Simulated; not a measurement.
# An extra electron or hole in a frame of liquid (K,Li)2CO3 from 1000 K (114 atoms)

Aim: add and remove one electron in a frame of liquid (K,Li)2CO3 from 1000 K (114 atoms), with atoms held and relaxed, and read trapping energy and localisation.

Program: an electronic-structure code. Level of theory: Kohn-Sham DFT, PBE, PAW (set soft_2), plane waves. Results are calculated unless marked as measured.

**1. Starting point**

The cell holds 114 atoms: 19 C, 57 O, 14 K and 24 Li. Cell: a = 11.746 Å, b = 11.746 Å, c = 11.746 Å, α = 90.0°, β = 90.0°, γ = 90.0°. 14 K+, 24 Li+, 19 CO3 2- placed at random, at 1.9 g/cm³; overlaps pushed apart, then 10 ps at 1400 K with harmonic planar carbonate ions with charges +1 on C and -1 on O; Joung-Cheatham ions (J. Phys. Chem. B 112, 9020 (2008)); charges of ions scaled by 0.8. Snapshot after 20 ps at 1000 K and fixed volume. The starting density is a measured one.

Limits known from the start: The starting topology of bonds comes from the classical model, and needn't be the one that DFT or experiment would give. Sampling is at Γ alone, for a cell whose shortest periodic width is 12 Å. The liquid is relaxed first, so the results are those of a frozen frame at zero temperature.

**2. Single point at the start**

The forces at the start show how far the geometry lies from a minimum of this functional.

input.yaml

```yaml
crystal:
  lattice:
    - [11.7456, 0.0, 0.0]
    - [0.0, 11.7456, 0.0]
    - [0.0, 0.0, 11.7456]
  atoms:
    - { symbol: C, position: [0.3633, 0.1179, 0.45497] }
    - { symbol: O, position: [0.29484, 0.03402, 0.415] }
    - { symbol: O, position: [0.40287, 0.12035, 0.56771] }
    - { symbol: O, position: [0.41166, 0.18058, 0.37875] }
    - { symbol: C, position: [0.89035, 0.57996, 0.72313] }
    - { symbol: O, position: [0.85636, 0.57921, 0.82511] }
    - { symbol: O, position: [0.85616, 0.65283, 0.65552] }
    - { symbol: O, position: [0.96551, 0.51657, 0.69556] }
    - { symbol: C, position: [0.03678, 0.77847, 0.0564] }
    - { symbol: O, position: [0.09845, 0.75915, 0.1472] }
    - { symbol: O, position: [0.9356, 0.82168, 0.07154] }
    - { symbol: O, position: [0.05096, 0.73998, 0.96079] }
    - { symbol: C, position: [0.13852, 0.80104, 0.4958] }
    - { symbol: O, position: [0.14044, 0.78504, 0.39087] }
    - { symbol: O, position: [0.1272, 0.89892, 0.52535] }
    - { symbol: O, position: [0.10772, 0.71394, 0.54823] }
    - { symbol: C, position: [0.15667, 0.06878, 0.95651] }
    - { symbol: O, position: [0.1145, 0.12912, 0.03912] }
    - { symbol: O, position: [0.09242, 0.03836, 0.87608] }
    - { symbol: O, position: [0.25945, 0.069, 0.96578] }
    - { symbol: C, position: [0.96463, 0.07016, 0.30421] }
    - { symbol: O, position: [0.90523, 0.14947, 0.33851] }
    - { symbol: O, position: [0.06397, 0.10048, 0.27962] }
    - { symbol: O, position: [0.93573, 0.96132, 0.32855] }
    - { symbol: C, position: [0.85025, 0.59352, 0.25826] }
    - { symbol: O, position: [0.87154, 0.50119, 0.31008] }
    - { symbol: O, position: [0.88504, 0.68389, 0.31784] }
    - { symbol: O, position: [0.78735, 0.61203, 0.17341] }
    - { symbol: C, position: [0.98445, 0.20653, 0.6155] }
    - { symbol: O, position: [0.95592, 0.29429, 0.55305] }
    - { symbol: O, position: [0.97523, 0.22196, 0.72274] }
    - { symbol: O, position: [0.94925, 0.11119, 0.58274] }
    - { symbol: C, position: [0.64902, 0.95055, 0.45931] }
    - { symbol: O, position: [0.64955, 0.05536, 0.44237] }
    - { symbol: O, position: [0.63454, 0.9092, 0.56085] }
    - { symbol: O, position: [0.6604, 0.88926, 0.36956] }
    - { symbol: C, position: [0.5615, 0.03984, 0.11462] }
    - { symbol: O, position: [0.64258, 0.07073, 0.16877] }
    - { symbol: O, position: [0.47429, 0.02227, 0.16973] }
    - { symbol: O, position: [0.57858, 0.01917, 0.00874] }
    - { symbol: C, position: [0.79749, 0.93652, 0.817] }
    - { symbol: O, position: [0.76223, 0.86431, 0.88441] }
    - { symbol: O, position: [0.89903, 0.91974, 0.78607] }
    - { symbol: O, position: [0.77706, 0.03924, 0.82054] }
    - { symbol: C, position: [0.42415, 0.59142, 0.53572] }
    - { symbol: O, position: [0.34136, 0.53416, 0.56968] }
    - { symbol: O, position: [0.53718, 0.57521, 0.55237] }
    - { symbol: O, position: [0.39922, 0.64363, 0.44371] }
    - { symbol: C, position: [0.39255, 0.82927, 0.83952] }
    - { symbol: O, position: [0.36366, 0.8203, 0.94259] }
    - { symbol: O, position: [0.44834, 0.91127, 0.81826] }
    - { symbol: O, position: [0.34686, 0.76614, 0.75192] }
    - { symbol: C, position: [0.12472, 0.45783, 0.37461] }
    - { symbol: O, position: [0.15706, 0.54227, 0.32816] }
    - { symbol: O, position: [0.07697, 0.37234, 0.32194] }
    - { symbol: O, position: [0.09713, 0.46967, 0.47444] }
    - { symbol: C, position: [0.59405, 0.33582, 0.27375] }
    - { symbol: O, position: [0.55767, 0.44023, 0.30205] }
    - { symbol: O, position: [0.63948, 0.27729, 0.34001] }
    - { symbol: O, position: [0.56362, 0.30386, 0.17621] }
    - { symbol: C, position: [0.87155, 0.35966, 0.03116] }
    - { symbol: O, position: [0.90903, 0.36917, 0.93091] }
    - { symbol: O, position: [0.76769, 0.39555, 0.05983] }
    - { symbol: O, position: [0.93977, 0.30764, 0.10134] }
    - { symbol: C, position: [0.19954, 0.40368, 0.88761] }
    - { symbol: O, position: [0.22583, 0.49592, 0.90822] }
    - { symbol: O, position: [0.18822, 0.32815, 0.96515] }
    - { symbol: O, position: [0.20414, 0.38932, 0.77505] }
    - { symbol: C, position: [0.68972, 0.22784, 0.70302] }
    - { symbol: O, position: [0.71706, 0.31748, 0.76716] }
    - { symbol: O, position: [0.59733, 0.17495, 0.73617] }
    - { symbol: O, position: [0.70989, 0.21922, 0.60649] }
    - { symbol: C, position: [0.49661, 0.56825, 0.00891] }
    - { symbol: O, position: [0.59891, 0.58658, 0.00295] }
    - { symbol: O, position: [0.46312, 0.57488, 0.90883] }
    - { symbol: O, position: [0.43471, 0.61552, 0.08644] }
    - { symbol: K, position: [0.24331, 0.01162, 0.19822] }
    - { symbol: K, position: [0.50361, 0.33283, 0.52036] }
    [... 30 atom lines left out ...]
    - { symbol: Li, position: [0.07842, 0.40776, 0.62652] }
    - { symbol: Li, position: [0.07243, 0.2591, 0.20173] }
    - { symbol: Li, position: [0.80922, 0.15171, 0.48435] }
    - { symbol: Li, position: [0.13054, 0.9861, 0.39017] }
    - { symbol: Li, position: [0.05741, 0.24212, 0.93521] }
    - { symbol: Li, position: [0.64474, 0.48531, 0.1569] }
kpoints:
  mp_grid: { grid: [1, 1, 1] }
hamiltonian:
  xc: pbe
scf:
  occupations: { method: fermi_dirac, width: 0.025 }
output:
  forces: true
```

On the command line:

```
$ dft run input.yaml --threads 4 --pin off --max-ram 8192MiB --backend cpu --events-out ev --progress --plain --runs-dir out
```

Numbers of over 12 decimals in the logs are rounded to 6 here.

What it wrote:

```text
[...]
Pseudopotentials: kind: paw
Pseudopotential: C, paw, valence charge 4, recommended cutoff 420 eV (normal), C.paw
Pseudopotential: O, paw, valence charge 6, recommended cutoff 420 eV (normal), O.paw
Pseudopotential: K, paw, valence charge 9, recommended cutoff 420 eV (normal), K.paw
Pseudopotential: Li, paw, valence charge 3, recommended cutoff 420 eV (normal), Li.paw
[... 5 lines on functional and potentials left out ...]
Crystal: 114 atoms, lattice volume = 1620.413 Å³
Basis set: ecut = 420 eV, 31559 PW (Γ), exchange–correlation on 160×160×160 points (8 copies of the dense FFT grid, shifted against one another)
Bands: 422, of which v1, the nominal top of the filled ones, is band 308 counted from 1 (307 counted from 0)
Symmetry: 1 space group operations
Space group: P1 (ITA 1), of the structure as read, at distance tolerance 1.2e-4 Å
k-points: 1
[... 9 lines on functional and potentials left out ...]
Initial density: superposition of atomic densities (neutral atoms: chi_scale 0, normalization atom), corrected by the library's trained network
Initial wavefunctions: pseudopotential atomic-orbital guess
[...]
SCF iter   1: F=—  HF=-63593.642163 eV  |F-HF|=—  |Δ(HF+E_count)|=         —  Δρ=3.06e-3  dr2=3.04e-1  ethr=1.77e-3  ⟨swp⟩=6.0  Hψ=1819  notcnv=0  defer=56
preconditioner: auto → Resta (q_TF=auto, 2.322 Å⁻¹)  ε∞=2.9  [insulator: Δε(μ)=2.383 eV  Ē_g=15.532 eV  σ=0.025 eV  W_gap=1.00  n_scr=340 (ndim 8)  ℏωp=21.4 eV  f_vac=0.195  D(μ)=0.00/eV (n_scr^D=0)  ε∞_Penn≈2.9]
SCF iter   2: F=—  HF=-63593.586903 eV  |F-HF|=—  |Δ(HF+E_count)|=   5.53e-2  Δρ=1.55e-3  dr2=7.74e-2  ethr=4.93e-5  ⟨swp⟩=2.0  Hψ=750  notcnv=0  defer=108
SCF iter   3: F=—  HF=-63593.583444 eV  |F-HF|=—  |Δ(HF+E_count)|=   3.46e-3  Δρ=8.48e-4  dr2=2.59e-2  ethr=1.26e-5  ⟨swp⟩=4.0  Hψ=581  notcnv=0  defer=43
automatic band count: iteration 3 solves 357 bands in place of 422: the levels show a gap, and the empty bands left out lie too high to hold charge; the band table lists the bands solved (type scf.n_extra_bands for more)
SCF iter   4: F=—  HF=-63593.579553 eV  |F-HF|=—  |Δ(HF+E_count)|=   3.89e-3  Δρ=4.18e-4  dr2=3.69e-3  ethr=4.21e-6  ⟨swp⟩=4.0  Hψ=578  notcnv=0  defer=43
SCF iter   5: F=—  HF=-63593.579357 eV  |F-HF|=—  |Δ(HF+E_count)|=   1.97e-4  Δρ=2.16e-4  dr2=6.88e-4  ethr=5.99e-7  ⟨swp⟩=2.0  Hψ=671  notcnv=0  defer=44
[...]
SCF iter   9: F=—  HF=-63593.579390 eV  |F-HF|=—  |Δ(HF+E_count)|=   1.32e-6  Δρ=4.23e-6  dr2=3.15e-7  ethr=3.87e-10  ⟨swp⟩=2.0  Hψ=568  notcnv=0  defer=44
SCF iter  10: F=-63593.579391 eV  HF=-63593.579391 eV  |F-HF|=2.73e-8  |Δ(HF+E_count)|=   2.24e-7  Δρ=2.54e-6  dr2=9.62e-8  ethr=1.62e-11  ⟨swp⟩=4.0  Hψ=1157  notcnv=0
SCF 1 converged in 10 iterations: F = -63593.579391 eV  dr2 = 9.62e-8
[...]
SCF converged after 10 iterations
Free energy (F): -63593.579391 eV
Harris-Foulkes:  -63593.579391 eV  (|F-HF|=2.73e-8)
Internal energy: -63593.579391 eV  (E = F + TS)
E sigma→0 (E₀):  -63593.579391 eV
Fermi energy:    4.443803 eV
--- Per-component energies (eV) ---
[...]
Σ components = -63593.579391   (vs F -63593.579391, Δ=0.00e0)
--- Forces (eV/Å), atoms counted from 1 ---
  atom   1  C      1.07128650    -2.61197670     0.36156625
  atom   2  O      0.80735594     1.99417496     1.75570695
  atom   3  O     -1.51318578    -0.11047947    -3.54317800
  atom   4  O     -0.42337713     0.81724875     0.63370435
[...]
atom 114  Li     0.31997766     0.48082614    -0.77993582
  max |Σ_I F_I| component: 8.13e-5 eV/Å
```

Elapsed: 17 s, on 4 threads of Arm Neoverse V1, shared host; peak memory 2.1 GiB.

The column dr2 measures how far the density is from self-consistency, as an energy; F and HF (Harris–Foulkes) agree once it is small.

The r.m.s. force at the start is 2.5 eV/Å.

**3. Relaxation**

With the cell held, the atoms are moved downhill towards a nearby minimum.

input.yaml

```yaml
crystal:
  lattice:
    - [11.7456, 0.0, 0.0]
    - [0.0, 11.7456, 0.0]
    - [0.0, 0.0, 11.7456]
  atoms:
    [... the 114 atom lines of step 2 ...]
kpoints:
  mp_grid: { grid: [1, 1, 1] }
hamiltonian:
  xc: pbe
scf:
  occupations: { method: fermi_dirac, width: 0.025 }
output:
  forces: true
relax:
  f_tol: 0.06
  max_steps: 150
```

What it wrote:

```text
[...]
Crystal: 114 atoms, lattice volume = 1620.413 Å³
Basis set: ecut = 420 eV, 31559 PW (Γ), exchange–correlation on 160×160×160 points (8 copies of the dense FFT grid, shifted against one another)
Bands: 422, of which v1, the nominal top of the filled ones, is band 308 counted from 1 (307 counted from 0)
Symmetry: 1 space group operations
[...]
k-points: 1
[...]
SCF iter   1: F=—  HF=-63593.642163 eV  |F-HF|=—  |Δ(HF+E_count)|=         —  Δρ=3.06e-3  dr2=3.04e-1  ethr=1.77e-3  ⟨swp⟩=6.0  Hψ=1819  notcnv=0  defer=56
[...]
SCF iter   5: F=—  HF=-63593.579259 eV  |F-HF|=—  |Δ(HF+E_count)|=   2.09e-4  Δρ=2.18e-4  dr2=7.01e-4  ethr=6.06e-7  ⟨swp⟩=2.0  Hψ=746  notcnv=0  defer=108
SCF iter   6: F=-63593.579368 eV  HF=-63593.579335 eV  |F-HF|=3.25e-5  |Δ(HF+E_count)|=   7.58e-5  Δρ=7.14e-5  dr2=7.65e-5  ethr=1.46e-8  ⟨swp⟩=3.0  Hψ=1448  notcnv=0
SCF 1 converged in 6 iterations: F = -63593.579368 eV  dr2 = 7.65e-5
[...]
relax step   1: F+E_penalty+E_count = -63593.57936765 eV  Δ(F+E_penalty+E_count) = +0.000e0 eV  max|allowed force component| = 1.181e1 eV/Å  Δτ_max = 0.0000 Å  (6 SCF iters, dr2 threshold 9.00e-5 eV, accepted)
[...]
relax step   2: F+E_penalty+E_count = -63608.17244023 eV  Δ(F+E_penalty+E_count) = -1.459e1 eV  max|allowed force component| = 3.495e0 eV/Å  Δτ_max = 0.1949 Å  (7 SCF iters, dr2 threshold 1.00e-4 eV, accepted)
[...]
relax step   3: F+E_penalty+E_count = -63611.30435586 eV  Δ(F+E_penalty+E_count) = -3.132e0 eV  max|allowed force component| = 3.006e0 eV/Å  Δτ_max = 0.1991 Å  (8 SCF iters, dr2 threshold 1.00e-4 eV, accepted)
relax step   4: F+E_penalty+E_count = -63613.67015909 eV  Δ(F+E_penalty+E_count) = -2.366e0 eV  max|allowed force component| = 2.480e0 eV/Å  Δτ_max = 0.1948 Å  (7 SCF iters, dr2 threshold 1.00e-4 eV, accepted)
relax step   5: F+E_penalty+E_count = -63615.07748778 eV  Δ(F+E_penalty+E_count) = -1.407e0 eV  max|allowed force component| = 1.612e0 eV/Å  Δτ_max = 0.1951 Å  (7 SCF iters, dr2 threshold 1.00e-4 eV, accepted)
relax step   6: F+E_penalty+E_count = -63616.01573240 eV  Δ(F+E_penalty+E_count) = -9.382e-1 eV  max|allowed force component| = 1.922e0 eV/Å  Δτ_max = 0.1955 Å  (7 SCF iters, dr2 threshold 1.00e-4 eV, accepted)
relax step   7: F+E_penalty+E_count = -63616.58518749 eV  Δ(F+E_penalty+E_count) = -5.695e-1 eV  max|allowed force component| = 1.413e0 eV/Å  Δτ_max = 0.1948 Å  (7 SCF iters, dr2 threshold 1.00e-4 eV, accepted)
relax step   8: F+E_penalty+E_count = -63616.97000920 eV  Δ(F+E_penalty+E_count) = -3.848e-1 eV  max|allowed force component| = 1.149e0 eV/Å  Δτ_max = 0.1949 Å  (6 SCF iters, dr2 threshold 1.00e-4 eV, accepted)
relax step   9: F+E_penalty+E_count = -63617.28105166 eV  Δ(F+E_penalty+E_count) = -3.110e-1 eV  max|allowed force component| = 6.719e-1 eV/Å  Δτ_max = 0.1954 Å  (7 SCF iters, dr2 threshold 1.00e-4 eV, accepted)
relax step  10: F+E_penalty+E_count = -63617.59435529 eV  Δ(F+E_penalty+E_count) = -3.133e-1 eV  max|allowed force component| = 4.677e-1 eV/Å  Δτ_max = 0.2000 Å  (7 SCF iters, dr2 threshold 1.00e-4 eV, accepted)
relax step  11: F+E_penalty+E_count = -63617.82606693 eV  Δ(F+E_penalty+E_count) = -2.317e-1 eV  max|allowed force component| = 6.582e-1 eV/Å  Δτ_max = 0.1967 Å  (7 SCF iters, dr2 threshold 7.48e-5 eV, accepted)
relax step  12: F+E_penalty+E_count = -63617.98666395 eV  Δ(F+E_penalty+E_count) = -1.606e-1 eV  max|allowed force component| = 9.252e-1 eV/Å  Δτ_max = 0.1976 Å  (7 SCF iters, dr2 threshold 1.00e-4 eV, accepted)
relax step  13: F+E_penalty+E_count = -63618.12551923 eV  Δ(F+E_penalty+E_count) = -1.389e-1 eV  max|allowed force component| = 9.114e-1 eV/Å  Δτ_max = 0.1975 Å  (7 SCF iters, dr2 threshold 1.00e-4 eV, accepted)
relax step  14: F+E_penalty+E_count = -63618.36626948 eV  Δ(F+E_penalty+E_count) = -2.408e-1 eV  max|allowed force component| = 4.497e-1 eV/Å  Δτ_max = 0.2000 Å  (7 SCF iters, dr2 threshold 1.00e-4 eV, accepted)
relax step  15: F+E_penalty+E_count = -63618.50699319 eV  Δ(F+E_penalty+E_count) = -1.407e-1 eV  max|allowed force component| = 2.950e-1 eV/Å  Δτ_max = 0.1959 Å  (7 SCF iters, dr2 threshold 4.92e-5 eV, accepted)
relax step  16: F+E_penalty+E_count = -63618.57662592 eV  Δ(F+E_penalty+E_count) = -6.963e-2 eV  max|allowed force component| = 6.514e-1 eV/Å  Δτ_max = 0.1980 Å  (7 SCF iters, dr2 threshold 2.12e-5 eV, accepted)
relax step  17: F+E_penalty+E_count = -63618.75222229 eV  Δ(F+E_penalty+E_count) = -1.756e-1 eV  max|allowed force component| = 2.139e-1 eV/Å  Δτ_max = 0.2000 Å  (7 SCF iters, dr2 threshold 1.00e-4 eV, accepted)
relax step  18: F+E_penalty+E_count = -63618.82505664 eV  Δ(F+E_penalty+E_count) = -7.283e-2 eV  max|allowed force component| = 4.569e-1 eV/Å  Δτ_max = 0.1950 Å  (8 SCF iters, dr2 threshold 4.93e-6 eV, accepted)
relax step  19: F+E_penalty+E_count = -63618.95112183 eV  Δ(F+E_penalty+E_count) = -1.261e-1 eV  max|allowed force component| = 4.571e-1 eV/Å  Δτ_max = 0.2000 Å  (7 SCF iters, dr2 threshold 2.25e-5 eV, accepted)
relax step  20: F+E_penalty+E_count = -63619.08559446 eV  Δ(F+E_penalty+E_count) = -1.345e-1 eV  max|allowed force component| = 3.595e-1 eV/Å  Δτ_max = 0.1947 Å  (6 SCF iters, dr2 threshold 1.00e-4 eV, accepted)
relax step  21: F+E_penalty+E_count = -63619.12211765 eV  Δ(F+E_penalty+E_count) = -3.652e-2 eV  max|allowed force component| = 1.208e0 eV/Å  Δτ_max = 0.1949 Å  (6 SCF iters, dr2 threshold 8.00e-5 eV, accepted)
relax step  22: F+E_penalty+E_count = -63619.27357557 eV  Δ(F+E_penalty+E_count) = -1.515e-1 eV  max|allowed force component| = 1.481e-1 eV/Å  Δτ_max = 0.2000 Å  (7 SCF iters, dr2 threshold 1.00e-4 eV, accepted)
relax step  23: F+E_penalty+E_count = -63619.36371519 eV  Δ(F+E_penalty+E_count) = -9.014e-2 eV  max|allowed force component| = 1.847e-1 eV/Å  Δτ_max = 0.2000 Å  (10 SCF iters, accepted)
relax step  24: F+E_penalty+E_count = -63619.38279137 eV  Δ(F+E_penalty+E_count) = -1.908e-2 eV  max|allowed force component| = 2.337e-1 eV/Å  Δτ_max = 0.1024 Å  (9 SCF iters, accepted)
relax step  25: F+E_penalty+E_count = -63619.43914653 eV  Δ(F+E_penalty+E_count) = -5.636e-2 eV  max|allowed force component| = 3.321e-1 eV/Å  Δτ_max = 0.2000 Å  (6 SCF iters, dr2 threshold 5.46e-5 eV, accepted)
relax step  26: F+E_penalty+E_count = -63619.48439828 eV  Δ(F+E_penalty+E_count) = -4.525e-2 eV  max|allowed force component| = 8.842e-1 eV/Å  Δτ_max = 0.1953 Å  (6 SCF iters, dr2 threshold 1.00e-4 eV, accepted)
[...]
relax step  29: F+E_penalty+E_count = -63619.63262670 eV  Δ(F+E_penalty+E_count) = -3.031e-2 eV  max|allowed force component| = 2.952e-1 eV/Å  Δτ_max = 0.1577 Å  (10 SCF iters, accepted)
[...]
relax step  32: F+E_penalty+E_count = -63619.86715338 eV  Δ(F+E_penalty+E_count) = -6.151e-2 eV  max|allowed force component| = 1.008e0 eV/Å  Δτ_max = 0.1957 Å  (6 SCF iters, dr2 threshold 1.00e-4 eV, accepted)
relax step  33: F+E_penalty+E_count = -63620.03735367 eV  Δ(F+E_penalty+E_count) = -1.702e-1 eV  max|allowed force component| = 5.544e-1 eV/Å  Δτ_max = 0.2000 Å  (7 SCF iters, dr2 threshold 1.00e-4 eV, accepted)
relax step  34: F+E_penalty+E_count = -63620.10229628 eV  Δ(F+E_penalty+E_count) = -6.494e-2 eV  max|allowed force component| = 1.026e0 eV/Å  Δτ_max = 0.1948 Å  (7 SCF iters, dr2 threshold 9.29e-5 eV, accepted)
relax step  35: F+E_penalty+E_count = -63620.27230025 eV  Δ(F+E_penalty+E_count) = -1.700e-1 eV  max|allowed force component| = 5.937e-1 eV/Å  Δτ_max = 0.2000 Å  (7 SCF iters, dr2 threshold 1.00e-4 eV, accepted)
relax step  36: F+E_penalty+E_count = -63620.33014578 eV  Δ(F+E_penalty+E_count) = -5.785e-2 eV  max|allowed force component| = 6.504e-1 eV/Å  Δτ_max = 0.1952 Å  (7 SCF iters, dr2 threshold 1.00e-4 eV, accepted)
relax step  37: F+E_penalty+E_count = -63620.44956724 eV  Δ(F+E_penalty+E_count) = -1.194e-1 eV  max|allowed force component| = 1.244e-1 eV/Å  Δτ_max = 0.2000 Å  (6 SCF iters, dr2 threshold 1.00e-4 eV, accepted)
relax step  38: F+E_penalty+E_count = -63620.43552647 eV  Δ(F+E_penalty+E_count) = +1.404e-2 eV  max|allowed force component| = 2.488e-1 eV/Å  Δτ_max = 0.2000 Å  (10 SCF iters, rejected (line search))
relax step  39: F+E_penalty+E_count = -63620.47401732 eV  Δ(F+E_penalty+E_count) = -2.445e-2 eV  max|allowed force component| = 9.570e-2 eV/Å  Δτ_max = 0.0965 Å  (9 SCF iters, accepted)
relax step  40: F+E_penalty+E_count = -63620.48308800 eV  Δ(F+E_penalty+E_count) = -9.071e-3 eV  max|allowed force component| = 2.579e-1 eV/Å  Δτ_max = 0.1000 Å  (9 SCF iters, accepted)
relax step  41: F+E_penalty+E_count = -63620.50388685 eV  Δ(F+E_penalty+E_count) = -2.080e-2 eV  max|allowed force component| = 1.105e-1 eV/Å  Δτ_max = 0.1500 Å  (6 SCF iters, dr2 threshold 3.93e-5 eV, accepted)
relax step  42: F+E_penalty+E_count = -63620.49747378 eV  Δ(F+E_penalty+E_count) = +6.413e-3 eV  max|allowed force component| = 2.425e-1 eV/Å  Δτ_max = 0.1987 Å  (10 SCF iters, rejected (line search))
relax step  43: F+E_penalty+E_count = -63620.51539440 eV  Δ(F+E_penalty+E_count) = -1.151e-2 eV  max|allowed force component| = 1.407e-1 eV/Å  Δτ_max = 0.0661 Å  (9 SCF iters, accepted)
relax step  44: F+E_penalty+E_count = -63620.52331364 eV  Δ(F+E_penalty+E_count) = -7.919e-3 eV  max|allowed force component| = 4.833e-2 eV/Å  Δτ_max = 0.0930 Å  (7 SCF iters, dr2 threshold 3.64e-6 eV, accepted)
[...]
relax step  45: F+E_penalty+E_count = -63620.52331437 eV  Δ(F+E_penalty+E_count) = -7.228e-7 eV  max|allowed force component| = 4.800e-2 eV/Å  Δτ_max = 0.0000 Å  (4 SCF iters, accepted)
SCF converged after 4 iterations
Free energy (F): -63620.523314 eV
[...]
Internal energy: -63620.523314 eV  (E = F + TS)
E sigma→0 (E₀):  -63620.523314 eV
Fermi energy:    4.092232 eV
[...]
Σ components = -63620.523314   (vs F -63620.523314, Δ=0.00e0)
--- Forces (eV/Å), atoms counted from 1 ---
  atom   1  C     -0.01225508    -0.01355015     0.04799735
  atom   2  O     -0.00785599     0.00543293    -0.01151164
  atom   3  O     -0.00513278     0.00832003    -0.02193954
  atom   4  O      0.00150571    -0.00134581    -0.01346353
[...]
atom 114  Li     0.00382309    -0.00742574    -0.01188570
  max |Σ_I F_I| component: 3.63e-5 eV/Å
--- Relaxed structure (45 steps of the walk, 43 accepted, 0 SCFs on fresh bases) ---
  F+E_penalty+E_count = -63620.52331437 eV   max|allowed force component| = 4.800e-2 eV/Å
  atoms:
    - { symbol: C, position: [0.357509, 0.115647, 0.445905] }
    - { symbol: O, position: [0.299166, 0.027316, 0.417258] }
    - { symbol: O, position: [0.378745, 0.136590, 0.552768] }
    - { symbol: O, position: [0.398428, 0.183030, 0.368365] }
[...]
- { symbol: Li, position: [0.680384, 0.501239, 0.150097] }
```

It took 11 min on 4 threads; peak memory 2.1 GiB.

The relaxation converged after 45 steps, 26.9 eV below its start, with a largest force component of 0.048 eV/Å.

[end of part 1 of 4]

[Logs are printed without paths, hosts, clocks, repeated set-up lines and the standing remarks that a program may print on its own settings, such as how far it seeks lower states.]

[Hosts, paths, dates, database ids (printed as entryN), source tags and the programs' standing remarks are cut or masked in the printed files.]
